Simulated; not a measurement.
# Ge_B in BP (F-43m), charge −1, part 2 of 2

One charge state (−1) of a substitutional impurity in BP (F-43m), run in a cell of 54 host atoms with 1 B taken out and 1 Ge put in.

Plane-wave PAW DFT, r2SCAN; relaxation and single points of a defect supercell at fixed charge in a uniform background.

So far: Set-up; Relaxing the atoms, r2SCAN.

### 3. Single point on the relaxed structure

Level of this step: plane-wave PAW DFT, r2SCAN; single point of a charged defect supercell on the structure relaxed with r2SCAN; PAW set soft_1.

This run also reports how far each state near the gap is spread.

Input file qm1.point/input.yaml:

```yaml
crystal:
  checkpoint: "../qm1.relax.run"
  host: checkpoint
total_charge: -1
basis:
  ecutwfc: 500
  xc_grid: 2
hamiltonian:
  xc: r2scan
  pseudopotentials: { kind: paw, paw: { folder: soft_1 } }
kpoints:
  mp_grid: { grid: [2, 2, 2], shift: [0.5, 0.5, 0.5] }
scf:
  occupations: { method: fixed }
  max_iter: 60
output:
  forces: true
  eigenvalues: true
  charged_corrections:
    epsilon: 9.31
    static_epsilon: 9.42
    defect_position: [0.666667, 0.333333, 0.666667]
  eigenstates: { localisation: true }
  populations: true
  band_densities: [{ bands: [v1, v1] }, { bands: [c1, c1] }]
  write_density: true
  write_potential: true
  volumetric_format: npy
checkpoint:
  read: "../qm1.relax.run"
  write: "../qm1.point.run"
  compress: false
  write_wavefunctions: false
  write_every: 100000
```

Started as:

```sh
> dft run input.yaml --threads 4 --pin off --max-ram 7536MiB --backend cpu --events-out ev --progress --plain --runs-dir out
```

Numbers of over 12 decimals in the logs are rounded to 6 here.

The program printed:

```text
[...]
Warning: at least one further symmetry operation maps every atom of the structure, as the run holds it, onto an atom to within 4.10e-5 (fractional), and is not used: no operation is sought that the atoms, as the run holds them, miss by more than 2.00e-5, [...]
crystal.checkpoint: the structure is that of <dir>, a `relax` run, at its step 5: its result, under r2scan at a charge of -1 e; 54 atoms read, 0 with a starting moment; crystal.structure_sha256 for this input is
[...]
Crystal: 54 atoms, lattice volume = 630.129 Å³
Basis set: ecut = 500 eV, 16049 PW (Γ), exchange–correlation on 144×144×144 points (8 copies of the dense FFT grid, shifted against one another)
Bands: 168, of which v1, the nominal top of the filled ones, is band 114 counted from 1 (113 counted from 0)
Symmetry: 1 space group operations
[...]
k-points: 4 of 8 (time reversal used)
[...]
SCF iter   1: F=—  HF=-28882.296622 eV  |F-HF|=—  |Δ(HF+E_count)|=         —  Δρ=1.60e-6  dr2=1.26e-8  dr2_τ=1.94e-10  ethr=1.74e-11  ⟨swp⟩=3.0  Hψ=1589  notcnv=0
[...]
SCF iter   2: F=-28882.296622 eV  HF=-28882.296622 eV  |F-HF|=2.35e-9  |Δ(HF+E_count)|=   3.42e-9  Δρ=1.00e-6  dr2=5.04e-9  dr2_τ=5.70e-11  ethr=5.51e-12  ⟨swp⟩=8.8  Hψ=3175  notcnv=0
SCF 1 converged in 2 iterations: F = -28882.296622 eV  dr2 = 5.04e-9
[...]
SCF converged after 2 iterations
Free energy (F): -28882.296622 eV
[...]
Internal energy: -28882.296622 eV  (E = F + TS)
E sigma→0 (E₀):  -28882.296622 eV
Fermi energy:    11.037479 eV
[...]
--- Forces (eV/Å), atoms counted from 1 ---
  atom   1  B      0.00013809    -0.00016032    -0.00072432
  atom   2  P      0.00312590     0.00126599    -0.00078767
  [... 2 atoms left out ...]
  atom   5  B     -0.00199377     0.00091773    -0.00019411
  [... 5 atoms left out ...]
  atom  11  B     -0.00228030     0.00116890     0.00248236
  [... 10 atoms left out ...]
  atom  22  P     -0.00521325    -0.00473124    -0.00212074
  [... 1 atom left out ...]
  atom  24  P     -0.00368584    -0.00253671     0.00263786
  atom  25  B      0.00031005     0.00035471    -0.00059523
  [... 2 atoms left out ...]
  atom  28  P     -0.00119339     0.00034004    -0.00051056
  [... 8 atoms left out ...]
  atom  37  B      0.00013576     0.00058906     0.00020201
  [... 2 atoms left out ...]
  atom  40  P      0.00218886    -0.00213626    -0.00125683
  [... 2 atoms left out ...]
  atom  43  B      0.00066923     0.00293469     0.00003374
  [... 3 atoms left out ...]
  atom  47  Ge     0.00837714     0.01157655     0.00801608
  [... 7 atoms left out ...]
  max |Σ_I F_I| component: 4.02e-3 eV/Å
--- Charged-cell corrections in eV (Makov–Payne, q = -1.000 e, ε = 9.310 of the electrons, 9.420 with the ions) ---
[...]
E_corr1          = +0.260537  (monopole, q²α_M/2εL)
  F Makov-Payne    = n/a  (the rows are of the electrons' constant alone; dft place-levels tells what screens the charge)
[...]
--- Band table (eV) ---
[...]
[... further k-points left out ...]
--- Löwdin populations: 54 sites ---
  site symbol       q [e]
     0      B      3.6606
     1      P      4.2964
  [... 2 atoms left out ...]
     4      B      3.6711
  [... 5 atoms left out ...]
    10      B      3.6748
  [... 10 atoms left out ...]
    21      P      4.4084
  [... 1 atom left out ...]
    23      P      4.4030
    24      B      3.6713
  [... 2 atoms left out ...]
    27      P      4.4030
  [... 8 atoms left out ...]
    36      B      3.6712
  [... 2 atoms left out ...]
    39      P      4.4031
  [... 2 atoms left out ...]
    42      B      3.6748
  [... 3 atoms left out ...]
    46     Ge     13.8965
  [... 7 atoms left out ...]
  spilling = 0.009379 (of n_electrons = 228.000000)
--- Band densities, each state counted as filled ---
  window                                       electrons  max residual (eV)  cut levels
  bands: [v1, v1]                               2.000000             3.5e-9           0
  bands: [c1, c1]                               2.000000             3.1e-5           1
```

The job ended after 28 s (4 threads of Arm Neoverse V1, shared host; peak memory 2.7 GiB; 1.8 min of CPU time).

From eigenstates.tsv, first k-point; energies on the run's zero. The participation number counts the atoms that a state is spread over, of 54; bands count from 0.

```tsv
spin	band	energy (eV)	occupation	participation	largest share on	share
both	108	8.306	2.00	47.2	P28	0.04
both	109	8.306	2.00	47.2	P40	0.04
both	110	8.484	2.00	52.7	Ge47	0.03
both	111	9.240	2.00	52.3	B51	0.03
both	112	9.240	2.00	52.3	B9	0.03
both	113	11.015	2.00	46.4	Ge47	0.05
both	114	11.237	0.00	52.4	Ge47	0.03
both	115	11.237	0.00	52.4	Ge47	0.03
both	116	11.543	0.00	50.3	P24	0.03
both	117	11.543	0.00	50.3	P28	0.03
both	118	11.566	0.00	48.5	Ge47	0.05
```

Under r2SCAN at the first k-point of a 2×2×2 shifted mesh, the highest filled state is spread over 46 of 54 atoms, and the lowest empty one, 0.22 eV above it, is spread over 52 of 54 atoms.

Valence electrons by atom (Löwdin), nearest atoms first, with the excess over far atoms of the same element, which can also hold differences between inequivalent host sites (the log counts sites from 0):

```tsv
atom	distance from the centre (Å)	electrons	excess
Ge47	0.01	13.896	-
P24	2.20	4.403	0.098
P22	2.20	4.408	0.104
P40	2.20	4.403	0.098
P28	2.21	4.403	0.098
B43	3.24	3.675	0.017
B37	3.24	3.671	0.013
B11	3.24	3.675	0.017
```

Smooth density of the highest filled band in the ac plane at fractional y = 0.333, through the centre, with atoms of B and Ge within 0.45 Å of it.

Values in units of 1e-2 Å⁻³, 13 rows by 16 columns, each cell a mean:
```
 0.2  0.3  0.2  0.3  0.2  0.2  0.5  0.4  0.3  0.3  0.3  0.3  0.3  0.2  0.2  0.2
 0.1  0.1  0.3  0.7  0.3  0.1  0.3  0.5  0.6  0.3  0.1  0.1  0.3  0.6  0.6  0.1
 0.2  0.1  0.2  0.3  0.3  0.2  0.2  0.2  0.3  0.4  0.5  0.4  0.3  0.4  0.4  0.2
 0.7  0.4  0.1  0.2  0.4  0.5  0.5  0.2  0.2  0.9  0.5  1.4  0.7  0.2  0.2  0.3
 0.6  0.8  0.2  0.2  0.4  0.4  0.6  0.4  0.2  0.6 -0.7  0.1  1.0  0.2  0.2  0.3
 0.2  0.3  0.3  0.5  0.3  0.2  0.2  0.3  0.3  0.2  0.4  0.7  0.5  0.3  0.5  0.3
 0.1  0.2  0.2  0.4  0.3  0.1  0.1  0.3  0.3  0.3  0.2  0.2  0.2  0.4  0.7  0.3
 0.4  0.3  0.1  0.2  0.4  0.5  0.3  0.2  0.2  0.3  0.6  0.5  0.2  0.2  0.4  0.5
 0.5  0.5  0.1  0.1  0.3  0.4  0.6  0.2  0.1  0.3  0.4  0.5  0.3  0.1  0.1  0.3
 0.2  0.4  0.4  0.6  0.4  0.2  0.3  0.4  0.4  0.4  0.4  0.4  0.3  0.4  0.4  0.2
 0.1  0.1  0.3  0.7  0.5  0.1  0.1  0.2  0.4  0.4  0.1  0.1  0.2  0.4  0.5  0.2
 0.3  0.1  0.1  0.2  0.4  0.4  0.2  0.2  0.2  0.4  0.6  0.3  0.1  0.1  0.1  0.2
 0.6  0.4  0.1  0.1  0.3  0.6  0.5  0.2  0.1  0.3  0.7  0.8  0.3  0.1  0.1  0.3
```
Columns run along a (9.6 Å), rows up along c (9.6 Å). Atoms in or near the plane, at fractional coordinates: B at (0.00, 0.00), B at (0.00, 0.33), B at (0.00, 0.67), B at (0.33, 0.00), B at (0.33, 0.33), B at (0.33, 0.67), B at (0.67, 0.00), B at (0.67, 0.33), Ge at (0.67, 0.67).

Smooth density of the lowest empty band in the ac plane at fractional y = 0.333, through the centre, with atoms of B and Ge within 0.45 Å of it.

Values in units of 1e-2 Å⁻³, 13 rows by 16 columns, each cell a mean:
```
 0.5  0.3  0.3  0.6  0.4  0.3  0.4  0.3  0.4  0.4  0.8  0.5  0.2  0.6  0.5  0.3
 0.4  0.5  0.3  0.6  0.9  0.4  0.2  0.2  0.3  0.5  0.8  0.7  0.3  0.4  0.9  0.5
 0.3  0.4  0.5  0.4  0.3  0.4  0.2  0.2  0.3  0.4  0.2  0.4  0.4  0.3  0.3  0.3
 0.2  0.2  0.4  0.7  0.7  0.4  0.4  0.2  0.5  1.1  0.2  0.3  0.3  0.5  0.6  0.4
 0.3  0.3  0.3  0.4  0.8  0.6  0.4  0.4  0.4  0.6 -0.3  0.1  0.3  0.4  0.9  0.7
 0.3  0.4  0.7  0.6  0.3  0.5  0.4  0.4  1.1  0.8  0.5  1.0  0.7  0.2  0.6  0.4
 0.4  0.4  0.4  0.5  0.4  0.3  0.4  0.4  0.5  0.8  0.5  0.3  0.3  0.2  0.3  0.3
 0.3  0.4  0.4  0.3  0.3  0.3  0.3  0.4  0.4  0.3  0.4  0.3  0.2  0.1  0.2  0.3
 0.3  0.2  0.3  0.5  0.6  0.4  0.3  0.3  0.4  0.5  0.6  0.4  0.3  0.5  0.3  0.3
 0.5  0.5  0.1  0.3  0.6  0.6  0.3  0.3  0.5  0.3  0.8  0.9  0.3  0.6  0.9  0.4
 0.2  0.2  0.2  0.1  0.2  0.4  0.4  0.3  0.7  0.6  0.3  0.6  0.5  0.4  0.5  0.5
 0.2  0.2  0.2  0.3  0.3  0.2  0.4  0.4  0.4  0.5  0.2  0.2  0.4  0.5  0.4  0.2
 0.3  0.3  0.2  0.2  0.6  0.3  0.2  0.4  0.4  0.3  0.3  0.2  0.3  0.4  0.5  0.5
```
Columns run along a (9.6 Å), rows up along c (9.6 Å). Atoms in or near the plane, at fractional coordinates: B at (0.00, 0.00), B at (0.00, 0.33), B at (0.00, 0.67), B at (0.33, 0.00), B at (0.33, 0.33), B at (0.33, 0.67), B at (0.67, 0.00), B at (0.67, 0.33), Ge at (0.67, 0.67).

Electrostatic potential energy in the ac plane at fractional y = 0.333, through the centre, with atoms of B and Ge within 0.45 Å of it. With pseudopotentials it is smooth inside the atoms' cores, unlike the true potential.

Values in eV, 13 rows by 16 columns, each cell a mean:
```
-22  -4   0  -6  -2 -18 -10   2  -9  -2 -11 -19   2  -4  -4  -6
  7   8   3 -17 -10   6   9   8  -3  -5   6   8   8  -3 -20  -3
  9  12  11   5   1   7  11  11   8   1   3   9  12  10   3   2
-11   9  11   8 -13 -15   6  11   7 -10 -11  -6   8  11   6 -17
-30  -5   4   2  -8 -29 -13   6   5  -3 -10 -10  -4   6   5 -14
  1   4   0 -20  -8   2   3   3 -11  -4   0  -6   0   2 -11  -3
  7  11   9  -1  -4   7  11   9   0  -4   6  10  10   9   0  -4
  2  11  12   9  -4  -3   9  12  10   1  -5   7  12  11   7  -6
-29  -1   7   6 -12 -31 -10   7   7  -2 -30 -20   6   7   5 -23
-12  -2  -2 -15  -3  -7  -5   3 -13  -8  -4 -11   3  -7 -13  -1
  9  10   7 -10  -9   7  10   9  -4 -13   3  10  10   2 -13  -3
  8  12  12   8   0   4  11  12  10   3   1   9  12  11   6   1
-21   5  10   7 -17 -27  -2   8   7  -4 -29 -13   8  10   4 -25
```
Columns run along a (9.6 Å; values clipped at the 3rd and 97th percentile), rows up along c (9.6 Å). Atoms in or near the plane, at fractional coordinates: B at (0.00, 0.00), B at (0.00, 0.33), B at (0.00, 0.67), B at (0.33, 0.00), B at (0.33, 0.33), B at (0.33, 0.67), B at (0.67, 0.00), B at (0.67, 0.33), Ge at (0.67, 0.67).

From the caveats of place-levels on the r2SCAN run of this state at a 2×2×2 shifted mesh, each cut to its opening words:

- charge −1: it parts from the run at its places by a charge that spreads by about 2.8 Å along one vector (1.4 Å or more is wide), by its potential at epsilon 9.31, taken [...]
- charge −1: a band-filling correction moves a carrier to the host's band edge, which changes its energy by -0.267 eV

### 4. Summary of results

```
charge                                                                 : −1
total moment                                                           : none, the run has no spin polarisation
energy gained in the first finished relaxation of this state as set up : 4.84 eV, from the randomly displaced start
largest displacement from the ideal sites                              : 0.24 Å
neighbours of Ge47                                                     : P 2.20, P 2.20, P 2.20, P 2.21, B 3.23, B 3.24, B 3.24, B 3.25, B 3.25, B 3.25, B 3.25, B 3.25, B 3.25, B 3.25 Å
move of Ge47 off its site                                              : 0.01 Å
highest filled state at the first k-point                              : spread over 46 of 54 atoms
lowest empty state at the first k-point                                : 0.22 eV above it, spread over 52 of 54 atoms
```

**Reading.** At charge −1 the cell relaxes by 4.84 eV from its start (a figure that depends in part on that start) in its first finished relaxation; after the last one (r2SCAN) atoms stand up to 0.24 Å from the ideal sites; at the first k-point the highest filled state is spread over 46 of 54 atoms and the lowest empty one lies 0.22 eV above it. place-levels (r2SCAN) holds charge −1 at 0 μB (lowest) and 2 μB (0.63 eV over the lowest), and puts (0/−1) at 1.44 eV (with band filling) above the valence top, with a gap of 1.41 eV. The energy fell by 4.842 eV from the randomly displaced start; against the sites as typed, P24 ends farthest off, by 0.24 Å, once the mean shift is taken out. Against a neutral run at the same places, place-levels reads the difference in charge as wide (2.79 Å where it is widest against the cell, wide from 1.36 Å); the carrier so read can be that of either run. Under r2SCAN at a 2×2×2 shifted mesh, the place-levels run that reads this state adds a band-filling term of -0.27 eV, which it does where it finds carriers beyond a band edge of the host. What this leaves open: r2SCAN makes the gap too small and tends to spread out bound carriers.

[Logs are printed without paths, hosts, clocks, repeated set-up lines and the standing remarks that a program may print on its own settings, such as how far it seeks lower states.]

[Hosts, paths, dates, database ids (printed as entryN), source tags and the programs' standing remarks are cut or masked in the printed files.]

[A defect's name tells the site on which it was built; relaxed atoms can leave that site.]

[For some hosts the program warned that the k-mesh of the response run may be too coarse for force constants and the static dielectric constant; such warnings are not shown here.]
